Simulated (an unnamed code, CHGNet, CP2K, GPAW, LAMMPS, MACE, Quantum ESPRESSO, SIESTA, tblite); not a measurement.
**Glassy 25SiO2-50B2O3-12CaO-12Na2O (mol %) (62 atoms) in tblite**

How near does tblite come to plane waves for glassy 25SiO2-50B2O3-12CaO-12Na2O (mol %) (62 atoms)?

Calculated with tblite 0.8.0; the method is named at each step.

## (1) The starting structure

The cell holds 62 atoms: 4 Si, 16 B, 2 Ca, 4 Na and 36 O. Cell: a = 8.940 Å, b = 8.940 Å, c = 8.940 Å, α = 90.0°, β = 90.0°, γ = 90.0°. 62 atoms (4 Si, 16 B, 2 Ca, 4 Na, 36 O) placed at random at 2.2 g/cm³, melted at 3000 K for 20 ps at fixed volume with the Buckingham and Coulomb pair potential of Guillot and Sator (Geochim. Cosmochim. Acta 71, 1249 (2007)) with the boron terms of Wang et al. (J. Non-Cryst. Solids 498, 294 (2018)). Quenched from 3000 K to 300 K at 20 K/ps and fixed volume, held 10 ps at zero pressure.

The yardstick, on the same geometry:

| Property | Result |
| --- | --- |
| method | Kohn-Sham DFT, PBE, SSSP efficiency 1.3.0 pseudopotentials, plane waves (Quantum ESPRESSO 7.5); sssp-pbe-1.3.0-efficiency, cutoffs 60/480 Ry, Γ point |
| r.m.s. force component | 1.039 eV/Å |
| longest force | 4.019 eV/Å |
| pressure | -1.005 GPa |
| gap (highest filled to lowest empty level) | 3.773 eV |
| time | 2.6 min on 2 MPI ranks of Arm Neoverse V1, shared host |
| CPU time | 5.3 min |

## (2) GFN1-xTB

Method: GFN1-xTB tight binding, diagonalisation.

File run.py:

```python
import numpy as np
from ase.io import read
from tblite.ase import TBLite

atoms = read("structure.xyz")
atoms.calc = TBLite(method="GFN1-xTB", electronic_temperature=580, accuracy=1.0, max_iterations=250, mixer_damping=0.4, verbosity=1)
energy = atoms.get_potential_energy()
forces = atoms.get_forces()
print(f"energy {energy:.6f} eV")
print("forces (eV/A)")
for i, (a, f) in enumerate(zip(atoms, forces)):
    print(f"{i:4d} {a.symbol:2s} {f[0]:10.5f} {f[1]:10.5f} {f[2]:10.5f}")
stress = -atoms.get_stress(voigt=False) * 160.21766
print("stress (GPa, compression positive)")
for row in stress:
    print(" ".join(f"{x:10.4f}" for x in row))
print("charges (e)")
print(np.array2string(atoms.get_charges(), precision=4, suppress_small=True, max_line_width=110, threshold=100000))
```

File structure.xyz:

```xyz
62
Lattice="8.94046 0.00000 0.00000 0.00000 8.94046 0.00000 0.00000 0.00000 8.94046" Properties=species:S:1:pos:R:3 pbc="T T T"
Si 4.01874 4.11690 4.74765
Si 8.77122 8.30712 6.68344
Si 1.09521 4.06344 0.86070
Si 5.53790 2.66551 8.16488
B 3.86737 6.27513 2.92138
B 6.10705 6.11599 1.40937
B 8.74359 5.40540 5.61005
B 0.28744 2.43467 3.23305
B 8.32768 6.20772 2.91039
B 4.05700 1.92139 2.95294
B 5.29114 8.56773 3.90573
B 3.19925 2.24280 0.66901
B 7.77489 0.35869 4.07166
B 8.35593 2.31245 8.86438
B 1.47035 7.01075 1.52033
B 1.52041 3.44056 5.38672
B 1.38166 0.39910 8.69656
B 6.13593 5.09964 6.56605
B 5.00505 0.56262 6.59332
B 6.12940 7.54485 7.92849
Ca 4.00622 8.53635 0.99516
Ca 8.08092 5.68542 8.31347
Na 2.21840 7.32161 4.83992
Na 3.91002 5.51725 8.40680
Na 7.52447 8.71194 1.16539
Na 6.70400 3.89545 3.81704
O 4.88963 5.66396 1.99283
O 8.29344 0.17720 5.32798
O 5.05807 1.89305 6.83123
O 5.91581 6.46494 7.01361
O 0.28279 1.28313 0.22691
O 4.75194 0.70683 3.03618
O 5.13138 0.02244 5.31761
O 0.99722 2.63261 4.41382
O 4.55481 7.38196 3.59317
O 2.90404 3.38155 5.66396
O 0.06035 6.76158 6.15792
O 2.76153 6.88192 2.12184
O 3.29080 5.30151 3.83331
O 4.52495 3.01392 3.65146
O 7.50811 4.87443 6.20209
O 7.54316 8.06698 7.74047
O 1.42359 8.07198 0.55252
O 6.99904 2.06507 8.58141
O 1.05336 5.70026 0.89601
O 8.89316 3.58933 8.72571
O 2.93596 1.95698 2.09484
O 2.63171 1.06910 8.90988
O 2.49260 3.44798 0.33437
O 5.27603 4.71806 5.51492
O 0.34287 7.13914 2.55921
O 5.96651 6.95255 0.32874
O 8.25142 1.40052 3.28097
O 7.34021 5.85564 1.97110
O 0.87411 4.53317 5.95166
O 6.77150 8.44319 3.60578
[... 2 atom lines left out ...]
O 5.77303 4.21614 7.79259
O 1.16047 0.06196 7.29184
O 5.23562 8.62450 7.66600
O 0.44363 3.35088 2.17951
```

On the command line:

```
OMP_NUM_THREADS=1 python run.py > output.txt
```

The log of the run:

```text
------------------------------------------------------------
  cycle        total energy    energy error   density error
------------------------------------------------------------
      1     -191.7731042350  -1.9254162E+02   1.0194427E+00
      2     -196.3844982579  -4.6113940E+00   7.2836065E-01
      3     -201.1984194006  -4.8139211E+00   4.4177485E-01
      4     -204.4920059962  -3.2935866E+00   1.3240163E-01
      5     -204.2368019481   2.5520405E-01   1.4550713E-01
      6     -204.6137541509  -3.7695220E-01   2.4627256E-02
      7     -204.6209621658  -7.2080149E-03   1.3533427E-02
      8     -204.6229543487  -1.9921829E-03   5.0373130E-03
      9     -204.6235261366  -5.7178791E-04   1.5637582E-03
     10     -204.6235886902  -6.2553594E-05   7.5474211E-04
     11     -204.6235978233  -9.1331203E-06   1.0361351E-04
     12     -204.6235978962  -7.2849417E-08   4.8373292E-05
     13     -204.6235979341  -3.7964753E-08   8.5309854E-06
------------------------------------------------------------
energy -5568.091713 eV
forces (eV/A)
   0 Si   -0.12570    0.99653   -0.65196
   1 Si   -0.41015   -0.42897   -1.30182
   2 Si    1.22579    0.55189    0.73340
   3 Si    0.90109    0.56868    0.54417
   4 B     0.50757    0.82427    0.13691
   5 B    -2.35223    0.16662    1.66293
   6 B    -1.34663    0.99599   -1.44108
   7 B    -0.00472    0.36414    1.38019
   8 B     1.81565   -0.00236    2.17736
   9 B    -0.28346   -0.67671   -0.25868
  10 B     0.11654   -0.44689    1.26470
  11 B    -1.40747   -0.81862    0.78160
  12 B    -0.84143   -0.77448    0.42600
  13 B     0.28861   -2.21996   -1.10902
  14 B    -1.35554   -0.39142    0.70744
  15 B    -0.07350    1.46588   -0.15916
  16 B     0.01413    0.91715    0.91298
  17 B     0.02743    1.34930    0.49056
  18 B     1.73093   -2.38829   -3.08627
  19 B     0.90364   -0.84977   -2.48025
  20 Ca   -0.36001    0.05980   -0.07083
  21 Ca    0.22236   -0.20320   -0.34111
  22 Na   -0.01258    0.04669   -0.03132
  23 Na   -0.08722   -0.24768    0.04529
[...]
54 O     1.40420   -1.35847   -0.00239
  55 O     0.91579    1.17533   -0.29341
  56 O    -0.97215   -0.01897   -1.93263
  57 O     0.64720    0.04098   -1.06205
  58 O     0.20349    0.00138    0.67059
  59 O    -1.00293   -0.48340   -0.61219
  60 O    -1.81699    0.81035    1.93361
  61 O     0.14289   -1.13629    1.67636
stress (GPa, compression positive)
    1.5515    -1.5158     0.2997
   -1.5158     2.1933     0.9873
    0.2997     0.9873     2.6572
charges (e)
[ 0.4694  0.4658  0.4934  0.4631  0.7155  0.6964  0.712   0.7021  0.6987  0.6813  0.7081  0.7036  0.6903
  0.6858  0.7095  0.6923  0.7155  0.7122  0.6799  0.7162  0.6038  0.6919  0.2116  0.1403  0.096   0.2218
 -0.492  -0.3381 -0.3311 -0.53   -0.4803 -0.4312 -0.4922 -0.4223 -0.5307 -0.3466 -0.3664 -0.4561 -0.389
 -0.3499 -0.481  -0.3821 -0.4882 -0.3603 -0.3455 -0.3291 -0.4933 -0.4645 -0.3505 -0.3323 -0.496  -0.4275
 -0.4305 -0.4245 -0.4464 -0.4911 -0.5014 -0.3655 -0.3767 -0.3683 -0.4223 -0.3437]
```

Banners, paths, timers and routine set-up lines are dropped from the logs unmarked, and long logs keep their key lines alone; longer cuts are marked.

Numbers from this run, and their distance from the reference:

```
r.m.s. force component                  : 1.008 eV/Å
r.m.s. difference of force components   : 405.5 meV/Å
longest difference of force vectors     : 1367 meV/Å
force difference over r.m.s. force      : 39.01 %
slope of forces against the reference's : 0.8941
correlation of force components         : 0.922
pressure                                : 2.134 GPa
pressure difference                     : 3.139 GPa
```

Length of the force difference by element (eV/Å):

```
element  atoms  mean  most
      B     16  0.72   1.4
     Ca      2  0.80  0.96
     Na      4  0.47  0.75
      O     36  0.57   1.1
     Si      4   1.0   1.3
```

The surroundings of O44, picked at random, nearest first, numbered as they follow in the input and with coordinates relative to it.

```
atom      x      y      z  distance (Å)  bonds  Mulliken charge (e)     Fx     Fy  Fz (eV/Å)
 O44   0.00   0.00   0.00          0.00      3                -0.36   1.75   0.07       0.72
 B14   1.36   0.25   0.28          1.41      3                 0.69   0.29  -2.22      -1.11
 Si4  -1.46   0.60  -0.42          1.63      4                 0.46   0.90   0.57       0.54
 O31   2.22  -0.78   0.59          2.43      3                -0.48  -2.15   0.78       0.32
 O46   1.89   1.52   0.14          2.44      3                -0.33  -1.94   1.02      -1.15
 O58  -2.38   0.30   0.88          2.55      3                -0.37   0.65   0.04      -1.06
 O59  -1.23   2.15  -0.79          2.60      4                -0.38   0.20   0.00       0.67
 O29  -1.94  -0.17  -1.75          2.62      2                -0.33  -0.47   0.32      -0.24
Na25   0.53  -2.29   1.52          2.80      7                 0.10   0.15   0.13       0.04
```

Atoms are counted from 1 here, from 0 in the log.

Forces lie 39 % from the reference's.

## (3) Results

| Item | Value |
| --- | --- |
| force difference from the reference | tblite GFN1-xTB, 39 % |

In words: Tight binding differs by 39 % (tblite GFN1-xTB); it is another model, with fitted parameters of its own, and the xTB methods hold dispersion. Its pressure misses by +3.1 GPa. Periodic xTB results under one method name differ between programs and library versions. The reference's pressure holds the uncorrected Pulay stress of its 60 Ry basis, so small pressure differences, and their order, may be the reference's own error. The quench rate of 20 K/ps is many orders above laboratory rates, so the cell is likely richer in defects and strain than a real sample. The network of bonds at the start is that of the classical potential that made the cell, and needn't be the one that DFT or experiment would give. The electronic-structure runs sample only Γ, in a cell whose shortest periodic width is 9 Å.

[Also dropped from logs without a mark: logging warnings of Python, and SIESTA's first energy breakdown and zero terms.]

[Logs are printed without paths, hosts, clocks, repeated set-up lines and the standing remarks that a program may print on its own settings, such as how far it seeks lower states.]

[Hosts, paths, dates, database ids (printed as entryN), source tags and the programs' standing remarks are cut or masked in the printed files.]
